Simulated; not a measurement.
# Levels of theory for the phonons of LiVO2 (R-3m), part 3 of 4

Wanted: the same phonon run on LiVO2 (R-3m) at several levels of theory.

DFT PBEsol+U, scalar-relativistic, plane waves, PAW; PAW set soft_1 (the session's first sound run).

So far, highest optical mode at the zone centre (no LO-TO term) (cm⁻¹): step 11 (phonons at this level, U eff V: 3.25 eV, level PBEsol+U …) 578.

**12. Relaxation at the next level, level PBEsol, PAW; PAW set soft 1**

The Hubbard U is taken away, to see what it did. The cell is relaxed at this level first, starting from the base cell; the level goes from PBEsol+U, PAW; PAW set soft_1 to PBEsol, PAW; PAW set soft_1.

This step: DFT PBEsol, scalar-relativistic, plane waves, PAW; PAW set soft_1.

The input, input.yaml:

```yaml
crystal:
  lattice:
    - [2.9137867966, 0.0, 0.0]
    - [0.0, 5.0812090552, -0.0314370427]
    - [0.0, -1.7251233005, 4.8460767372]
  atoms:
    - { symbol: Li, position: [0.0, 0.0, 0.0] }
    - { symbol: Li, position: [0.5, 0.5, 0.0] }
    - { symbol: V, position: [0.0, 0.5, 0.5], spin: 1.63 }
    - { symbol: V, position: [0.5, 0.0, 0.5], spin: -1.63 }
    - { symbol: O, position: [0.0, 0.239683842, 0.7313611933] }
    - { symbol: O, position: [0.5, 0.739683842, 0.7313611933] }
    - { symbol: O, position: [0.0, 0.760316158, 0.2686388067] }
    - { symbol: O, position: [0.5, 0.260316158, 0.2686388067] }
kpoints:
  mp_grid: { grid: [8, 6, 6] }
hamiltonian:
  xc: pbesol
  pseudopotentials: { kind: paw, paw: { folder: soft_1 }, xc_functional: pbe }
scf:
  occupations: { method: gaussian, width: 0.02 }
output:
  forces: true
  stress: true
  eigenvalues: true
  populations: true
magnetization:
  spin_polarized: true
relax:
  adjacent_minimum: "off"
  f_tol: 0.001
  max_steps: 60
  cell: { stress_tol: 0.01 }
```

Run with:

```sh
dft run input.yaml --threads 4 --pin off --max-ram 16384MiB --backend cpu --events-out ev --progress --plain --runs-dir out
```

Numbers of over 12 decimals in the logs are rounded to 6 here.

The program printed:

```text
[...]
Crystal: 8 atoms, lattice volume = 71.591 Å³
Basis set: ecut = 420 eV, 1367 PW (Γ), exchange–correlation on 40×72×72 points (8 copies of the dense FFT grid, shifted against one another)
Bands: 38, of which v1, the nominal top of the filled ones, is band 28 counted from 1 (27 counted from 0)
Symmetry: 4 space group operations
[...]
--- Löwdin populations: 8 sites ---
  site symbol       q [e]    m [muB]
     0     Li      2.2648    -0.0011
     1     Li      2.2648     0.0011
     2      V     11.8961     1.3239
     3      V     11.8961    -1.3239
     4      O      6.8379    -0.0048
     5      O      6.8379     0.0048
     6      O      6.8379    -0.0048
     7      O      6.8379     0.0048
  spilling = 0.005831 (of n_electrons = 56.000000)
[key lines of the parts left out:]
SCF converged after 7 iterations
Magnetization: 0.0000 μB (28.0000 up, 28.0000 down)
Free energy (F): -8428.228569 eV
Fermi energy:    12.194849 eV
P = ⅓ Tr σ = -0.0008 GPa (-0.008 kbar)
```

Wall time 82 s (4 threads of Arm Neoverse V1, shared host); peak memory 0.68 GiB; 5.3 min of CPU time.

The steps of the relaxation:

```
step  energy less that of the first step (eV)  largest force component (eV/Å)  pressure (GPa)  volume (Å³)
   1                                   0.0000                          0.0563           -7.52        71.59
   2                                  -0.1643                          0.0033           -4.35        69.68
   3                                  -0.2132                          0.0241            0.28        67.02
   4                                  -0.2133                          0.0076            0.04        67.19
   5                                  -0.2134                          0.0007           -0.04        67.20
   6                                  -0.2135                          0.0011            0.01        67.18
   7                                  -0.2135                          0.0004            0.00        67.18
  8*                                  -0.2038                          0.0008           -0.24        67.18
   9                                  -0.2045                          0.0034            0.00        67.05
  10                                  -0.2046                          0.0016            0.01        67.04
  11                                  -0.2046                          0.0006            0.00        67.04
 12*                                  -0.2040                          0.0006           -0.01        67.04
  13                                  -0.2040                          0.0000            0.00        67.04
 14*                                  -0.2040                          0.0000            0.00        67.04
```

Relaxation steps marked * repeat the geometry before them on a plane-wave basis chosen anew for their cell, so energy and pressure can jump there.

The run keeps the 4 symmetry operations that it works with, so distortions that break them were not tested.

```csv
cell as run,before,after,change
a (Å),2.914,2.821,-3.2 %
b (Å),5.081,4.830,-4.9 %
c (Å),5.144,5.196,+1.0 %
α (°),109.95,108.77,-1.1 %
volume (Å³/atom),8.95,8.38,-6.4 %
```

The atoms that moved most (Å, as changes of fractional coordinates times the final cell):

| atom | dx | dy | dz | length |
| --- | --- | --- | --- | --- |
| O6 | 0.000 | -0.002 | 0.034 | 0.034 |
| O5 | 0.000 | -0.002 | 0.034 | 0.034 |
| O8 | 0.000 | 0.002 | -0.034 | 0.034 |
| O7 | 0.000 | 0.002 | -0.034 | 0.034 |

The relaxed structure:

```cif
data_structure
_symmetry_space_group_name_H-M 'P 1'
_symmetry_Int_Tables_number 1
_cell_length_a 2.8212
_cell_length_b 4.8302
_cell_length_c 5.1956
_cell_angle_alpha 108.766
_cell_angle_beta 90.000
_cell_angle_gamma 90.000
_cell_volume 67.04
loop_
_atom_site_label
_atom_site_type_symbol
_atom_site_fract_x
_atom_site_fract_y
_atom_site_fract_z
_atom_site_occupancy
Li1 Li 0.00000 0.00000 0.00000 1
Li2 Li 0.50000 0.50000 0.00000 1
V3 V 0.00000 0.50000 0.50000 1
V4 V 0.50000 0.00000 0.50000 1
O5 O 0.00000 0.24155 0.73834 1
O6 O 0.50000 0.74155 0.73834 1
O7 O 0.00000 0.75845 0.26166 1
O8 O 0.50000 0.25845 0.26166 1
```

Numbers from this step:

```
absolute magnetization : 2.751 μB
site moments           : -0.001383, 0.001383, 1.009, -1.009, -0.006712, 0.006712, -0.006712, 0.006712 μB
pressure               : -7.53e-4 GPa
volume per atom        : 8.379 Å³
gap on the k-mesh      : 0 eV
```

The volume is 8.38 Å³/atom, -6.4 % against the base level.

The cell shrank by 6.4 % in volume. From the first step to the last the energy fell by 0.204 eV, across changes of basis, and the largest move was 0.034 Å (O6 and 3 other atoms alike).

**13. Phonons at this level, level PBEsol, PAW; PAW set soft 1**

Phonons at this level's own cell.

input.yaml, the sections that differ from step 12:

```yaml
crystal:
  lattice:
    - [2.8211758817, 0.0, 0.0]
    - [0.0, 4.8300878747, -0.0314559423]
    - [0.0, -1.6393626294, 4.9301968559]
  atoms:
    - { symbol: Li, position: [0.0, 0.0, 0.0] }
    - { symbol: Li, position: [0.5, 0.5, 0.0] }
    - { symbol: V, position: [0.0, 0.5, 0.5], spin: 1.11 }
    - { symbol: V, position: [0.5, 0.0, 0.5], spin: -1.11 }
    - { symbol: O, position: [0.0, 0.2415540686, 0.7383405361] }
    - { symbol: O, position: [0.5, 0.7415540686, 0.7383405361] }
    - { symbol: O, position: [0.0, 0.7584459314, 0.2616594639] }
    - { symbol: O, position: [0.5, 0.2584459314, 0.2616594639] }
output:
  eigenvalues: true
  populations: true
phonons:
  method: dfpt
# kpoints, hamiltonian, scf, magnetization: as in step 12
# relax: removed
```

The program printed:

```text
zone centre: on kpoints.mp_grid the ground state, and the responses unless they are solved on pairs of k-points, stand on 100 of the mesh's 288 k-points, reduced under 2 symmetry operations, with k and −k counted as one. Each operation leaves every solved displacement unchanged or reverses it
[...]
Crystal: 8 atoms, lattice volume = 67.036 Å³
[...]
--- Löwdin populations: 8 sites ---
  site symbol       q [e]    m [muB]
     0     Li      2.2648    -0.0011
     1     Li      2.2648     0.0011
     2      V     11.8961     1.3239
     3      V     11.8961    -1.3239
     4      O      6.8379    -0.0048
     5      O      6.8379     0.0048
     6      O      6.8379    -0.0048
     7      O      6.8379     0.0048
  spilling = 0.005831 (of n_electrons = 56.000000)
[key lines of the parts left out:]
SCF converged after 6 iterations
Magnetization: 0.0000 μB (28.0000 up, 28.0000 down)
Free energy (F): -8428.228569 eV
Fermi energy:    12.194849 eV
```

Elapsed: 4.3 min, on 4 threads; peak memory 1.6 GiB.

Without the LO-TO term. Patterns of degenerate modes are one choice out of their space. The modes at Γ (shares of kinetic energy by element, %) (negative means imaginary):

```csv
mode,frequency (cm⁻¹),Li %,V %,O %
1,-253.1,1,79,20
2,0.0,8,57,36
3,0.0,8,57,36
4,0.0,8,57,36
5,144.8,0,78,22
6,238.0,4,86,10
7,249.2,88,12,0
8,268.4,89,10,0
9,286.7,98,1,2
10,326.4,0,0,100
11,371.0,95,0,5
12,373.5,0,0,100
13,388.1,4,32,64
14,405.0,64,6,29
15,419.2,0,0,100
16,422.1,82,3,16
17,423.0,0,0,100
18,433.6,2,21,77
19,435.1,18,27,55
20,482.4,2,9,89
21,498.4,0,0,100
22,577.7,17,23,61
23,590.3,13,43,44
24,599.0,0,0,100
```

Displacements in mode 1 (-253.1 cm⁻¹), the largest set to 1:
```
Li1  0.00 -0.14 -0.27
Li2  0.00  0.14  0.27
V3   0.00 -1.00 -0.05
V4   0.00  1.00  0.05
O5   0.00 -0.12  0.61
O6   0.00  0.12 -0.61
O7   0.00 -0.12  0.61
O8   0.00  0.12 -0.61
```

Displacements in mode 11 (371.0 cm⁻¹), the largest set to 1:
```
Li1  0.00 -0.12 -1.00
Li2  0.00  0.12  1.00
V3   0.00  0.01 -0.01
V4   0.00 -0.01  0.01
O5   0.00  0.07 -0.07
O6   0.00 -0.07  0.07
O7   0.00  0.07 -0.07
O8   0.00 -0.07  0.07
```

The highest optical mode at the zone centre (no LO-TO term) is 599.0 cm⁻¹, +20.6 cm⁻¹ against the base run, at a volume -6.4 % from the base. Acoustic zeros apart, the lowest mode solved is imaginary, 253.1i cm⁻¹, so the energy falls along it.

**14. Relaxation at the next level, level LDA+U, PAW; PAW set soft 1, U eff V: 3.25 eV**

LDA is the simplest rung. It overbinds, so a smaller cell is to be expected. The cell is relaxed at this level first, starting from the base cell; the level goes from PBEsol+U, PAW; PAW set soft_1 to LDA+U, PAW; PAW set soft_1.

This step: DFT LDA+U, scalar-relativistic, plane waves, PAW; PAW set soft_1.

The input, input.yaml:

```yaml
crystal:
  lattice:
    - [2.9137867966, 0.0, 0.0]
    - [0.0, 5.0812090552, -0.0314370427]
    - [0.0, -1.7251233005, 4.8460767372]
  atoms:
    - { symbol: Li, position: [0.0, 0.0, 0.0] }
    - { symbol: Li, position: [0.5, 0.5, 0.0] }
    - { symbol: V, position: [0.0, 0.5, 0.5], spin: 1.63 }
    - { symbol: V, position: [0.5, 0.0, 0.5], spin: -1.63 }
    - { symbol: O, position: [0.0, 0.239683842, 0.7313611933] }
    - { symbol: O, position: [0.5, 0.739683842, 0.7313611933] }
    - { symbol: O, position: [0.0, 0.760316158, 0.2686388067] }
    - { symbol: O, position: [0.5, 0.260316158, 0.2686388067] }
kpoints:
  mp_grid: { grid: [8, 6, 6] }
hamiltonian:
  xc: lda
  hubbard:
    sites: [{ species: V, l: d, u_eff: 3.25 }]
    projectors: ortho-atomic
  pseudopotentials: { kind: paw, paw: { folder: soft_1 }, xc_functional: pbe }
scf:
  occupations: { method: gaussian, width: 0.02 }
output:
  forces: true
  stress: true
  eigenvalues: true
  populations: true
  write_density: true
  write_potential: true
  elf: true
  volumetric_format: npy
magnetization:
  spin_polarized: true
relax:
  adjacent_minimum: "off"
  f_tol: 0.001
  max_steps: 60
  cell: { stress_tol: 0.01 }
```

The program printed:

```text
[...]
Crystal: 8 atoms, lattice volume = 71.591 Å³
Basis set: ecut = 420 eV, 1367 PW (Γ)
Bands: 38, of which v1, the nominal top of the filled ones, is band 28 counted from 1 (27 counted from 0)
Symmetry: 4 space group operations
[...]
k-points: 100 of 288
[...]
Starting moments: Σ|m| = 3.26 μB on 2 of 8 sites
[...]
--- Löwdin populations: 8 sites ---
  site symbol       q [e]    m [muB]
     0     Li      2.2782    -0.0037
     1     Li      2.2782     0.0037
     2      V     11.7571     1.8682
     3      V     11.7571    -1.8682
     4      O      6.8956     0.0078
     5      O      6.8956    -0.0078
     6      O      6.8956     0.0078
     7      O      6.8956    -0.0078
  spilling = 0.006199 (of n_electrons = 56.000000)
[key lines of the parts left out:]
SCF converged after 11 iterations
Magnetization: 0.0000 μB (28.0000 up, 28.0000 down)
Free energy (F): -8348.965867 eV
Fermi energy:    11.291941 eV
P = ⅓ Tr σ = -0.0016 GPa (-0.016 kbar)
```

Run time: 1.8 min. Hardware: 4 threads; peak memory 0.92 GiB; 6.9 min of CPU time.

The steps of the relaxation:

```
step  energy less that of the first step (eV)  largest force component (eV/Å)  pressure (GPa)  volume (Å³)
   1                                   0.0000                          0.2139           -6.86        71.59
   2                                  -0.0567                          0.0469           -2.99        69.94
   3                                  -0.0761                          0.0006            0.20        68.42
   4                                  -0.0757                          0.0011            0.01        68.54
   5                                  -0.0757                          0.0158           -0.08        68.54
   6                                  -0.0757                          0.0004            0.00        68.54
   7                                  -0.0755                          0.0358           -0.03        68.54
   8                                  -0.0757                          0.0007            0.00        68.53
  9*                                  -0.0642                          0.0006           -0.27        68.53
  10                                  -0.0650                          0.0002            0.02        68.39
  11                                  -0.0649                          0.0004            0.00        68.40
 12*                                  -0.0643                          0.0004           -0.01        68.40
  13                                  -0.0643                          0.0001            0.00        68.39
 14*                                  -0.0643                          0.0001            0.00        68.39
```

Relaxation steps marked * repeat the geometry before them on a plane-wave basis chosen anew for their cell, so energy and pressure can jump there. Relaxation steps 5, 7 were tried and not accepted.

Forces are held to the 4 operations that the run works with; a distortion that breaks them can't arise in this run.

```csv
cell as run,before,after,change
a (Å),2.914,2.874,-1.4 %
b (Å),5.081,4.998,-1.6 %
c (Å),5.144,5.066,-1.5 %
volume (Å³/atom),8.95,8.55,-4.5 %
```

The atoms that moved most (Å, as changes of fractional coordinates times the final cell):

| atom | dx | dy | dz | length |
| --- | --- | --- | --- | --- |
| O6 | 0.000 | -0.001 | 0.015 | 0.015 |
| O5 | 0.000 | -0.001 | 0.015 | 0.015 |
| O7 | 0.000 | 0.001 | -0.015 | 0.015 |
| O8 | 0.000 | 0.001 | -0.015 | 0.015 |

Numbers from this step:

| Property | Result |
| --- | --- |
| absolute magnetization | 3.906 μB |
| site moments | -0.002657, 0.002657, 1.443, -1.443, 0.003551, -0.003551, 0.003551, -0.003551 μB |
| pressure | -0.001606 GPa |
| gap on the k-mesh | 1.185 eV |
| volume per atom | 8.549 Å³ |
| gap by spin | 1.185, 1.185 eV |
| direct gap on mesh | 1.844 eV |

The volume is 8.55 Å³/atom, -4.5 % against the base level.

[end of part 3 of 4]

[Logs are printed without paths, hosts, clocks, repeated set-up lines and the standing remarks that a program may print on its own settings, such as how far it seeks lower states.]

[Hosts, paths, dates, database ids (printed as entryN), source tags and the programs' standing remarks are cut or masked in the printed files.]
